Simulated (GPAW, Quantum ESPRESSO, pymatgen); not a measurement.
# Ag (Silver): relaxed cells against the measured structure, part 2 of 2

A determination of Ag (Silver) (doi:10.1007/BF01174717, 1988; from the Crystallography Open Database) has the symmetry Fm-3m by its coordinates and, in the standard setting, a = 4.0860 Å, at 293 K. Of 2 other database entries left by a screen for date, conditions and known doubts (one for each paper, copies merged, outliers from papers on other subjects dropped), 2 agree within 0.3 % on the edges; their volumes differ by less than 0.1 %. The database also has entries of this formula in P6_3/mmc, which weren't examined. The calculations give a static lattice, without the thermal and zero-point expansion that the measured cell holds, so a cell somewhat smaller than measured can be the better one. The base settings aren't converged: a higher cutoff moves the PBE volume by +1.7 %. How near does each level of theory come, and at what cost?

Plane-wave DFT relaxations.

So far, conv a (Å): step 2 (PBE, the base run (Quantum ESPRESSO, GBRV 1.5 ultrasoft)) 4.13; step 3 (PBEsol GBRV ultrasoft, pseudo files Ag …) 4.03; step 4 (LDA GBRV ultrasoft, pseudo files Ag: ag_lda_v1.4.uspp.F.UPF) 3.99; step 5 (vdW-DF-cx) 4.05.

### Step 6. rVV10

Level of this step: DFT, rVV10, plane waves, GBRV 1.5 ultrasoft potentials, scalar-relativistic, no spin, cell and ions relaxed at zero pressure, no thermal or zero-point expansion (Quantum ESPRESSO).

rVV10 joins a stiff exchange to a nonlocal correlation term; it runs on the PBE potentials.

pw.in reads:

```
&control
  calculation = 'vc-relax'
  pseudo_dir = './'
  outdir = './tmp'
  disk_io = 'none'
  tstress = .true.
  tprnfor = .true.
  forc_conv_thr = 3.89e-04
  etot_conv_thr = 1.0e-4
  nstep = 60
/
&system
  ibrav = 0
  nat = 1
  ntyp = 1
  ecutwfc = 40
  ecutrho = 240
  occupations = 'smearing'
  smearing = 'fd'
  degauss = 0.00367
  input_dft = 'rvv10'
/
&electrons
  conv_thr = 5.0e-09
  mixing_beta = 0.4
  electron_maxstep = 120
/
&ions
/
&cell
  press_conv_thr = 0.15
/
ATOMIC_SPECIES
  Ag 107.868 ag_pbe_v1.4.uspp.F.UPF
CELL_PARAMETERS angstrom
  0.00000000 2.04300000 2.04300000
  2.04300000 0.00000000 2.04300000
  2.04300000 2.04300000 0.00000000
ATOMIC_POSITIONS crystal
  Ag 0.00000000 0.00000000 0.00000000
K_POINTS automatic
  14 14 14 0 0 0
```

Command:

```console
$ OMP_NUM_THREADS=1 mpirun -n 4 pw.x -nk 4 -in pw.in > pw.x.log
```

What it wrote:

```text
[banner, memory and clock lines left out]
Program PWSCF v.7.5 starts

          URL

     IMPORTANT: XC functional enforced from input :
     Exchange-correlation= RVV10
                           (   1   4  13   4  26   0   0)
     Any further DFT definition will be discarded
     Please, verify this is what you really want

     Message from routine setup:
     using ibrav=0 with symmetry is DISCOURAGED, use correct ibrav instead

     G-vector sticks info
[...]
Total force =     0.000000     Total SCF correction =     0.000000

     Computing stress (Cartesian axis) and pressure

          total   stress  (Ry/bohr**3)                   (kbar)     P=       -2.91
[...]
0.00000000  -0.00001978   0.00000000            0.00       -2.91        0.00
   0.00000000   0.00000000  -0.00001978            0.00        0.00       -2.91

     Message from routine punch:
     Nothing written, as per user request (disk_io='none')

     [... timings left out ...]
[key lines of the parts left out:]
!    total energy              =    -295.79614182 Ry
the Fermi energy is    16.3554 ev
convergence has been achieved in  10 iterations
```

Wall time 26 s (4 MPI ranks of Arm Neoverse N1, shared host); peak memory 0.27 GiB; 1.7 min of CPU time.

Conventional cell: a = 4.1498 Å (+1.56 %); volume 17.866 Å³ an atom.

rVV10: volume error +4.8 %, against +3.0 % for PBE; the edges move by 0.57 % at most.

### Step 7. rev-vdW-DF2

rev-vdW-DF2 pairs the second vdW-DF kernel with a softer exchange; it runs on the PBE potentials.

pw.in: that of step 6 with these lines changed.

```diff
@@ -20,3 +20,3 @@
   degauss = 0.00367
-  input_dft = 'rvv10'
+  input_dft = 'vdw-df2-b86r'
 /
```

What it wrote:

```text
[banner, memory and clock lines left out]
Program PWSCF v.7.5 starts

          URL

     IMPORTANT: XC functional enforced from input :
     Exchange-correlation= VDW-DF2-B86R
                           (   1   4  26   0   2   0   0)
     Any further DFT definition will be discarded
     Please, verify this is what you really want

     Message from routine setup:
     using ibrav=0 with symmetry is DISCOURAGED, use correct ibrav instead

[...]
-0.00000000  -0.00000000  -0.00000091           -0.00       -0.00       -0.13

     Message from routine punch:
     Nothing written, as per user request (disk_io='none')

     [... timings left out ...]
Note: The following floating-point exceptions are signalling: IEEE_UNDERFLOW_FLAG
Note: The following floating-point exceptions are signalling: IEEE_UNDERFLOW_FLAG
Note: The following floating-point exceptions are signalling: IEEE_UNDERFLOW_FLAG
Note: The following floating-point exceptions are signalling: IEEE_UNDERFLOW_FLAG
[key lines of the parts left out:]
!    total energy              =    -295.66975058 Ry
the Fermi energy is    17.2142 ev
convergence has been achieved in   9 iterations
```

The job ended after 47 s (4 MPI ranks; peak memory 0.27 GiB).

Conventional cell: a = 4.0844 Å (-0.04 %); volume 17.035 Å³ an atom.

rev-vdW-DF2: volume error -0.1 %, against +3.0 % for PBE; the edges move by 1.01 % at most.

### Step 8. PBE (GPAW)

PBE is run once more in GPAW, as an independent check.

An ASE script drives it: GPAW 26.7.0, plane waves to 700 eV, k-mesh 14×14×14, Fermi–Dirac 0.05 eV, symmetry fixed, BFGS on atoms and cell to 0.01 eV/Å.

Command:

```console
$ OMP_NUM_THREADS=1 mpirun -n 4 gpaw python run.py > run.log
```

What it wrote:

```text
Step     Time          Energy          fmax
BFGS:    0 --:--:--       -2.857149        0.485577
BFGS:    1 --:--:--       -2.864760        0.248640
BFGS:    2 --:--:--       -2.867659        0.019496
BFGS:    3 --:--:--       -2.867677        0.000859
converged: True
cell: [ 2.93242  2.93242  2.93242 60.      60.      60.     ]
pressure (GPa): 0.008
```

Conventional cell: a = 4.1471 Å (+1.49 %); volume 17.831 Å³ an atom.

PBE (GPAW): volume error +4.6 %, against +3.0 % for PBE; the edges move by 0.50 % at most; the base run's own cutoff isn't converged, which accounts for much of it.

### Step 9. All runs together

| run | Δa (%) | ΔV (%) | wall time |
| --- | --- | --- | --- |
| PBE | +0.99 | +3.0 | 19 s |
| PBEsol | -1.26 | -3.7 | 19 s |
| LDA | -2.45 | -7.2 | 22 s |
| vdW-DF-cx | -0.97 | -2.9 | 52 s |
| rVV10 | +1.56 | +4.8 | 26 s |
| rev-vdW-DF2 | -0.04 | -0.1 | 47 s |
| PBE (GPAW) | +1.49 | +4.6 | – |

Quantum ESPRESSO times are on 4 MPI ranks of Arm Neoverse N1, shared host.

### Step 10. What came out

| Item | Value |
| --- | --- |
| measured volume | 17.054 Å³ an atom |
| range over the levels shown, base settings | -7.2 to +4.8 % |
| a, rev-vdW-DF2 | 4.0844 Å (measured 4.0860 Å) |

What this shows: Among the levels shown here at base settings, second runs of a level in another program or with other potentials apart, nearest the measured volume is rev-vdW-DF2 (-0.1 %) and furthest LDA (-7.2 %). Thermal and zero-point motion add to the measured volume, from a few tenths of a percent in stiff or open networks to a few percent in soft salts, soft metals and crystals of the lightest elements, and a static lattice lacks it, so the fair target lies somewhat below the measured value, by an amount that wasn't calculated. The order among levels that lie close together is therefore not settled, and convergence was looked at for the base level at most. LDA and PBE bracket the measured volume, as they mostly do. PBE (GPAW) lands +1.6 points from the PBE run in Quantum ESPRESSO; the base run's own cutoff isn't converged, which accounts for much of it. A further PBE run with a higher cutoff moved an edge by 0.56 % and the volume by +1.7 %, so the base settings aren't converged to better than that, and agreement or rank within it isn't safe. Among the Quantum ESPRESSO levels shown, wall times run from 19 s (PBEsol) to 52 s (vdW-DF-cx); they depend on the number of relaxation steps and on a shared host as well as on the functional. The series held 12 more runs that this account leaves out, of which 2 used unsound settings on purpose. Further levels at base settings are among them, so «nearest», «furthest» and the ranges hold for the levels shown alone.

[Logs are printed without paths, hosts, clocks, repeated set-up lines and the standing remarks that a program may print on its own settings, such as how far it seeks lower states.]

[Hosts, paths, dates, database ids (printed as entryN), source tags and the programs' standing remarks are cut or masked in the printed files.]

[Quantum ESPRESSO's closing line is left out.]
